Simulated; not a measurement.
## Quasiparticle gap of WO3 (P6/mmm)

Aim: the quasiparticle gap of WO3 (P6/mmm), starting from LDA.

Main program and level: unnamed code; LDA, then G0W0 on it, plane waves, PAW.

This is a report of a sequence of runs, with most program output left out.

In doubt: masses and optical values from hybrid runs of this build are listed as unsure (in some of the runs), which bears on the screening that GW takes from such a start.

## Step 1: The structure

It takes space group P6/mmm (No. 191, hexagonal). Conventional cell: a = 7.298 Å, b = 7.298 Å, c = 3.899 Å, α = 90.00°, β = 90.00°, γ = 120.00°. Nearest to W lie 6 O at 1.89 to 1.95 Å. Nearest to O lie 2 W at 1.95 Å. O has 2 W at 1.89 Å nearest. Farther neighbours and most contacts between anions are not listed.

The cell and positions come from the Crystallography Open Database and are kept as given unless a step says otherwise. Spin-orbit coupling is left out unless a step names it. The default PAW set here is soft_2. Its files were made with PBE.

## Step 2: Bands along the symmetry lines

Levels along a band path and on the mesh show where this functional puts the band edges.

This step: DFT, LDA, plane waves, PAW.

File input.yaml:

```yaml
crystal:
  lattice:
    - [7.298, 0.0, 0.0]
    - [-3.649, 6.3202533968, 0.0]
    - [0.0, 0.0, 3.899]
  atoms:
    - { symbol: W, position: [0.5, 0.0, 0.0] }
    - { symbol: W, position: [0.5, 0.5, 0.0] }
    - { symbol: W, position: [0.0, 0.5, 0.0] }
    - { symbol: O, position: [0.5, 0.0, 0.5] }
    - { symbol: O, position: [0.5, 0.5, 0.5] }
    - { symbol: O, position: [0.0, 0.5, 0.5] }
    - { symbol: O, position: [0.212, 0.424, 0.0] }
    - { symbol: O, position: [0.788, 0.212, 0.0] }
    - { symbol: O, position: [0.576, 0.788, 0.0] }
    - { symbol: O, position: [0.788, 0.576, 0.0] }
    - { symbol: O, position: [0.212, 0.788, 0.0] }
    - { symbol: O, position: [0.424, 0.212, 0.0] }
kpoints:
  mp_grid: { grid: [6, 6, 6] }
  band_path:
    path:
      - [[0.0, 0.0, 0.0], [0.5, 0.0, 0.0], [0.33333333, 0.33333333, 0.0], [0.0, 0.0, 0.0], [0.0, 0.0, 0.5], [0.5, 0.0, 0.5], [0.33333333, 0.33333333, 0.5], [0.0, 0.0, 0.5]]
      - [[0.5, 0.0, 0.5], [0.5, 0.0, 0.0]]
      - [[0.33333333, 0.33333333, 0.5], [0.33333333, 0.33333333, 0.0]]
    npoints: 10
hamiltonian:
  xc: lda
scf:
  occupations: { method: fermi_dirac, width: 0.02 }
  n_extra_bands: 8
output:
  eigenvalues: true
  write_density: true
  write_potential: true
  elf: true
  volumetric_format: npy
```

Launch:

```bash
$ dft run input.yaml --threads 3 --pin off --max-ram 92160MiB --backend cuda --events-out ev --progress --plain --runs-dir out --devices 1 --max-vram 13GiB
```

The job ended after 9.5 s (1 × NVIDIA H100 80GB HBM3 (shared by 6 runs) with 3 threads of AMD EPYC 7R13 (Zen 3), shared host; peak memory 1 GiB; 6.5 s of CPU time).

This step gave:

```yaml
filled_bands: 48
gap: 0.5146 eV
valence_top_at: A
conduction_bottom_at: Γ
least_direct_gap: 1.402 eV
```

Over mesh and path the gap is 0.515 eV, from k = (0.000, 0.000, 0.500) to k = Γ. The least direct gap found is 1.402 eV, at k = Γ.

Electronic bands along the path, in eV, zero at the top of the highest nominally filled band:

```tsv
point	band 45	band 46	band 47	band 48	band 49	band 50	band 51	band 52
Γ	-1.08	-0.93	-0.89	-0.89	0.51	0.63	0.63	2.39
halfway	-1.16	-1.01	-1.01	-0.90	0.59	1.34	1.35	2.58
M	-1.17	-0.91	-0.87	-0.82	0.59	2.52	2.59	2.60
halfway	-1.22	-1.09	-0.94	-0.73	0.97	2.12	2.26	2.50
K	-1.31	-1.08	-1.08	-0.67	1.69	1.69	1.89	2.41
halfway	-1.24	-1.06	-1.04	-0.88	0.92	1.03	1.76	2.56
Γ	-1.08	-0.93	-0.89	-0.89	0.51	0.63	0.63	2.39
halfway	-1.30	-0.66	-0.59	-0.59	2.39	2.40	2.40	2.46
A	-1.29	-0.08	0.00	0.00	2.42	2.42	3.73	3.78
halfway	-1.16	-0.18	-0.11	-0.02	2.60	2.85	3.76	3.89
L	-0.59	-0.54	-0.44	-0.03	2.63	3.51	3.76	4.14
halfway	-0.69	-0.44	-0.33	-0.08	2.54	3.68	3.82	4.10
H	-0.84	-0.31	-0.22	-0.22	2.47	3.96	3.96	3.99
halfway	-1.05	-0.25	-0.08	-0.06	2.59	3.00	3.80	3.85
A	-1.29	-0.08	0.00	0.00	2.42	2.42	3.73	3.78
jump to L	-0.59	-0.54	-0.44	-0.03	2.63	3.51	3.76	4.14
halfway	-0.77	-0.67	-0.64	-0.64	2.44	2.62	3.23	3.34
M	-1.17	-0.91	-0.87	-0.82	0.59	2.52	2.59	2.60
jump to H	-0.84	-0.31	-0.22	-0.22	2.47	3.96	3.96	3.99
halfway	-0.70	-0.68	-0.63	-0.63	2.44	2.78	2.78	2.97
K	-1.31	-1.08	-1.08	-0.67	1.69	1.69	1.89	2.41
```

Electrostatic potential energy in the ab plane at fractional z = 0.000, with atoms of W and O within 0.2 Å of it. With pseudopotentials it is smooth inside the atoms' cores, unlike the true potential.

Ten even steps from '_' (-64 eV) to '@' (12 eV), each cell a mean:
```
@@@@@@@@@@@@%%++..____::**%%@@@@@@@@@@@@
@@@@@@@@@@%%##++::..--**##%%@@@@@@@@@@@@
@@@@@@%%++==**##++++**++==**@@@@@@@@@@@@
@@@@%%++::--**%%%%%%++::::**@@@@@@@@@@@@
@@@@##--::==%%@@@@%%==::--%%@@@@@@@@@@@@
@@%%**==++%%@@@@@@%%++==##@@@@@@@@@@@@@@
%%######%%@@@@@@@@%%##**##%%@@%%****%%%%
==--==##%%@@@@@@%%**==--==####--::==##**
____--##%%@@@@%%**::____--**==::::++**::
____==##**++####--______==##++==++**--__
__::**++::--**++..____::**%%%%%%%%++..__
--****--..--##++::..--**%%@@@@@@%%++::..
##%%**====##%%##++++##%%@@@@@@@@%%##++++
@@@@%%%%%%@@@@%%##**##@@@@@@@@%%****##%%
@@@@@@@@@@@@@@##----++@@@@@@%%==--==%%@@
@@@@@@@@@@@@%%==..::**%%%%%%++::::++@@@@
@@@@@@@@@@@@%%==--++########==--++%%@@@@
@@@@@@@@@@@@%%******==--==##**##%%@@@@@@
@@@@@@@@@@@@@@%%**::____--##%%@@@@@@@@@@
@@@@@@@@@@@@@@##--______==%%@@@@@@@@@@@@
```
Columns run along a (7.3 Å; values clipped at the 3rd and 97th percentile), rows up along b (7.3 Å). Atoms in or near the plane, at fractional coordinates: W at (0.50, 0.00), W at (0.50, 0.50), W at (0.00, 0.50), O at (0.21, 0.42), O at (0.79, 0.21), O at (0.58, 0.79), O at (0.79, 0.58), O at (0.21, 0.79), O at (0.42, 0.21).

Valence density in the ab plane at fractional z = 0.000, with atoms of W and O within 0.2 Å of it. It is the smooth field of the valence electrons, not physical close to the nuclei.

Ten even steps from '_' (0.0 e/Å³) to '@' (6.9 e/Å³), each cell a mean:
```
______________..++####==..______________
__________......==++==......____________
______..--==::........--++::____________
____..==@@##::____..--%%%%--____________
____::##@@==..____..++@@**..____________
____::==--..______..====::______________
__......____________....______..--::..__
::--::____________..----::__::**%%++....
****--__________..==****--..==@@%%--..==
****--..::--::..==******--..==++--..==##
**==::==%%##::::++##**==..__........++##
--..::##@@**....==++==..__________..==++
____::++++::____..::..____________......
____......______..::::________..::::..__
______________::**##--______..==##==..__
____________..++@@%%::______--@@@@--____
____________..++##==..____..==##==..____
____________..::::::----::..::::..______
________________..==****--..____________
________________--******::______________
```
Columns run along a (7.3 Å), rows up along b (7.3 Å). Atoms in or near the plane, at fractional coordinates: W at (0.50, 0.00), W at (0.50, 0.50), W at (0.00, 0.50), O at (0.21, 0.42), O at (0.79, 0.21), O at (0.58, 0.79), O at (0.79, 0.58), O at (0.21, 0.79), O at (0.42, 0.21).

## Step 3: The quasiparticle correction

G0W0 replaces the xc potential by a self-energy built once from the orbitals of the start. Levels are corrected in the window of bands that the input names, at points of the mesh.

This step: G0W0 on LDA, plane waves, PAW.

input.yaml, the sections that differ from step 2:

```yaml
kpoints:
  mp_grid: { grid: [3, 3, 4] }
scf:
  occupations: { method: fixed }
gw:
  n_empty_bands: 986
  ecut_chi: 180.0
  qp_bands: [v4, c4]
  qp_kpoints: band_edges
  screening: { model: contour_deformation }
# crystal, hamiltonian: as in step 2
# output: removed
```

Elapsed: 72 s, on 1 × NVIDIA H100 80GB HBM3 (shared by 6 runs) with 3 threads; peak memory 3.2 GiB.

This step gave:

```
bands summed                                    : 1034
RPA ε∞ on this mesh (eigenvalues)               : 8.556, 8.556, 15.86
plane waves in the screening matrix             : 975
q-points in the mesh                            : 36
G0W0 gap over the corrected points              : 1.274 eV
k of the valence top                            : 0, 0, -0.5
k of the conduction bottom                      : 0, 0, 0
starting gap on the mesh                        : 0.4886 eV
Z at the valence top                            : 0.6692
Z at the conduction bottom                      : 0.7498
least direct G0W0 gap over the corrected points : 2.184 eV
```

Over 7 of 9 irreducible mesh points the G0W0 gap is 1.274 eV, from k = (0.000, 0.000, -0.500) to k = Γ. The LDA gap of this run on the mesh is 0.489 eV. The two states that bound the G0W0 gap lie that far apart at the start, so the correction of the gap is 1.274 − 0.489 = +0.785 eV. The start of this run differs from the step before in mesh (6×6×6 and 3×3×4).

Labels follow the order of the start: v1 is the top filled band, c1 the lowest empty one; levels that stay degenerate share a row, the window can cut a multiplet, doubted levels are not marked in this list, bands outside the window were not corrected, and the list may be a part of the corrected levels. The levels before and after the correction (eV, zero at the valence-band top of each column):

```tsv
	conduction bottom	valence top
Kohn-Sham	0.49	0.00
G0W0	1.27	0.00
```

```tsv
	level	occupation	energy (eV)
Kohn-Sham	Γ v3	2	-0.927
Kohn-Sham	Γ v2-v1	2	-0.883
Kohn-Sham	Γ c1	0	0.489
Kohn-Sham	Γ c2-c3	0	0.607
Kohn-Sham	(0 0 -0.5) v3	2	-0.077
Kohn-Sham	(0 0 -0.5) v2-v1	2	0.000
Kohn-Sham	(0 0 -0.5) c1-c2	0	2.391
Kohn-Sham	(0 0 -0.5) c3	0	3.720
G0W0	Γ v3	2	-0.951
G0W0	Γ v2-v1	2	-0.909
G0W0	Γ c1	0	1.274
G0W0	Γ c2-c3	0	1.403
G0W0	(0 0 -0.5) v3	2	-0.084
G0W0	(0 0 -0.5) v2-v1	2	0.000
G0W0	(0 0 -0.5) c1-c2	0	3.251
G0W0	(0 0 -0.5) c3	0	4.537
```

The parts of the quasiparticle energy for the two states that bound the G0W0 gap, in eV on the run's own scale (QP = start + Σx + Σc − Vxc, with Σc at the quasiparticle energy):

```tsv
edge	k	band	start	Σx	Σc	Vxc	Z	QP
valence top	(0.000, 0.000, -0.500)	47	4.634	−26.179	4.581	−21.451	0.669	4.487
conduction bottom	Γ	49	5.123	−15.487	−4.343	−20.469	0.750	5.762
```

## Step 4: Spin-orbit coupling in LDA

This run has two-component orbitals with spin-orbit coupling.

This step: DFT, LDA with spin-orbit coupling, plane waves, PAW.

input.yaml, the sections that differ from step 3:

```yaml
kpoints:
  mp_grid: { grid: [6, 6, 6] }
  band_path:
    path:
      - [0.0, 0.0, 0.0]
      - [0.5, 0.0, 0.0]
      - [0.33333333, 0.33333333, 0.0]
      - [0.0, 0.0, 0.5]
      - [0.5, 0.0, 0.5]
      - [0.33333333, 0.33333333, 0.5]
    npoints: 1
scf:
  occupations: { method: fermi_dirac, width: 0.02 }
  n_extra_bands: 16
magnetization:
  noncollinear: true
  spin_orbit: true
output:
  eigenvalues: true
# crystal, hamiltonian: as in step 3
# gw: removed
```

Elapsed: 13 s, on 1 × NVIDIA H100 80GB HBM3 (shared by 6 runs) with 3 threads; peak memory 1 GiB.

This step gave:

```yaml
gap: 0.4667 eV
valence_top_at: A
conduction_bottom_at: Γ
least_direct_gap: 1.332 eV
```

Over mesh and listed points the gap is 0.467 eV, from k = (0.000, 0.000, 0.500) to k = Γ. The least direct gap found is 1.332 eV, at k = Γ. LDA+SOC against LDA: 0.467 − 0.515 = −0.048 eV, with the same mesh, set of files (read in its fully relativistic form for the spin-orbit run) and cutoff, and both edges at the same k points. The spin-orbit run sees mesh and listed points alone, so its gap is an upper bound: the coupling can move an edge off these points, and the change over the zone, its sign included where it is small, is not known.

## Step 5: Side by side

Each gap is the least one over the points named; times are wall times on shared hosts, not benchmarks. A G0W0 time includes the run's own self-consistent start. Runs with listed points see these and the mesh alone, so an edge that moves elsewhere is missed. Rows marked * are further runs, not shown as steps, whose inputs differ from the G0W0 step on the same start in the columns given; solver thresholds can differ too. Symmetry makes (0.000, 0.000, 0.500) and (0.000, 0.000, -0.500) one point.

```tsv
level	mesh	files, cutoff	bands summed, screening	points	gap (eV)	valence top	conduction bottom	least direct gap (eV)	time
LDA	6×6×6	soft_2 PAW, 420 eV	-	mesh and path	0.515	(0.000, 0.000, 0.500)	Γ	1.402	9.5 s
LDA+SOC	6×6×6	soft_2 PAW, 420 eV	-	mesh and listed points	0.467	(0.000, 0.000, 0.500)	Γ	1.332	13 s
G0W0@LDA*	3×3×4	soft_2 PAW, 420 eV	210, 54 eV	7 of 9 irreducible mesh points	1.328	(0.000, 0.000, -0.500)	Γ	2.266	18 s
G0W0@LDA*	3×3×4	soft_2 PAW, 420 eV	506, 108 eV	7 of 9 irreducible mesh points	1.219	(0.000, 0.000, -0.500)	Γ	2.142	25 s
G0W0@LDA	3×3×4	soft_2 PAW, 420 eV	1034, 180 eV	7 of 9 irreducible mesh points	1.274	(0.000, 0.000, -0.500)	Γ	2.184	72 s
G0W0@LDA*	3×3×4	soft_2 PAW, 420 eV	1034, 180 eV, plasmon pole	7 of 9 irreducible mesh points	1.205	(0.000, 0.000, -0.500)	Γ	2.156	57 s
```

## Step 6: What came out

| Quantity | Value |
| --- | --- |
| LDA gap over mesh and path | 0.515 eV, from k = (0.000, 0.000, 0.500) to k = Γ |
| G0W0@LDA gap over 7 of 9 irreducible mesh points | 1.274 eV, from k = (0.000, 0.000, -0.500) to k = Γ |
| LDA+SOC gap over mesh and listed points | 0.467 eV |
| GW settings | 3×3×4 mesh, 986 empty bands, screening to 180 eV |
| known limits | finite bands, screening cutoff and k mesh; no spin-orbit coupling in G0W0 |

What this shows: Over 7 of 9 irreducible mesh points the G0W0 gap is 1.274 eV, from k = (0.000, 0.000, -0.500) to k = Γ. The LDA gap of this run on the mesh is 0.489 eV. The two states that bound the G0W0 gap lie that far apart at the start, so the correction of the gap is 1.274 − 0.489 = +0.785 eV. The valence state moves by 4.487 − 4.634 = −0.147 eV and the conduction state by 5.762 − 5.123 = +0.639 eV, on the run's own scale; with 210 bands the edge states move by +0.311 and +1.150 eV, so the split between the edges depends on the bands and cutoff. Both edges that LDA shows over mesh and path lie at k points where levels were corrected. Levels at other points were not corrected, so a lower G0W0 gap elsewhere in the zone is not ruled out. From 210 bands and 54 eV to 1034 bands and 180 eV the gap moves by 1.274 − 1.328 = −0.054 eV (rung by rung 1.328, 1.219, 1.274 eV); bands and screening cutoff rise together, so their parts are not told apart. The gap turns back along the series (1.328, 1.219, 1.274 eV), so no line is drawn and the limit is not known. With the plasmon pole model in place of the contour deformation model and all else as in the G0W0@LDA row with 1034 bands, the gap differs by 1.205 − 1.274 = −0.069 eV. G0W0 on other starts in this series, not shown as steps and not all at these settings: 1.513 eV on HSE06 (3×3×4, soft_2 PAW, 1034 bands, 180 eV) and 1.743 eV on PBE0 (3×3×4, soft_2 PAW, 1034 bands, 180 eV). LDA+SOC against LDA: 0.467 − 0.515 = −0.048 eV, with the same mesh, set of files (read in its fully relativistic form for the spin-orbit run) and cutoff, and both edges at the same k points. The spin-orbit run sees mesh and listed points alone, so its gap is an upper bound: the coupling can move an edge off these points, and the change over the zone, its sign included where it is small, is not known. What spin-orbit coupling does to the G0W0 levels was not computed, so no sum with the G0W0 gap is formed. The G0W0 runs are scalar-relativistic. No pair of G0W0 runs that differ in the mesh alone is shown (3×3×4 is a supercell whose nearest images lie 16 Å apart), so the error from the mesh is not known here. G0W0@LDA runs of this series with other atomic data on the same mesh, not shown as steps, give 1.329 eV (hard PAW, 930 eV, 1530 bands, screening to 234 eV); where bands and cutoffs differ too, the part of the files is not isolated.

[Paths, hosts, dates, memory and timing lines, banners, echoed tables and standing remarks are left out of the program output.]

[Logs are printed without paths, hosts, clocks, repeated set-up lines and the standing remarks that a program may print on its own settings, such as how far it seeks lower states.]

[Runs of the session that timed out or met a known fault of the program may be left out.]

[Cells called generated may have been cut or substituted from an entry of the Crystallography Open Database or the Materials Project.]

[Hosts, paths, dates, database ids (printed as entryN), source tags and the programs' standing remarks are cut or masked in the printed files.]

[Where an RPA ε∞ is given, it is that of the G0W0 mesh and is not shown converged in it. Names of k-points follow the symmetry that the program found, which can be lower than the space group named. Band edges on a path are those of the sampled points; other points can move an edge, and change direct to indirect where valleys lie close.]

[Hybrid gaps are those of their k-mesh and are not shown converged in it.]
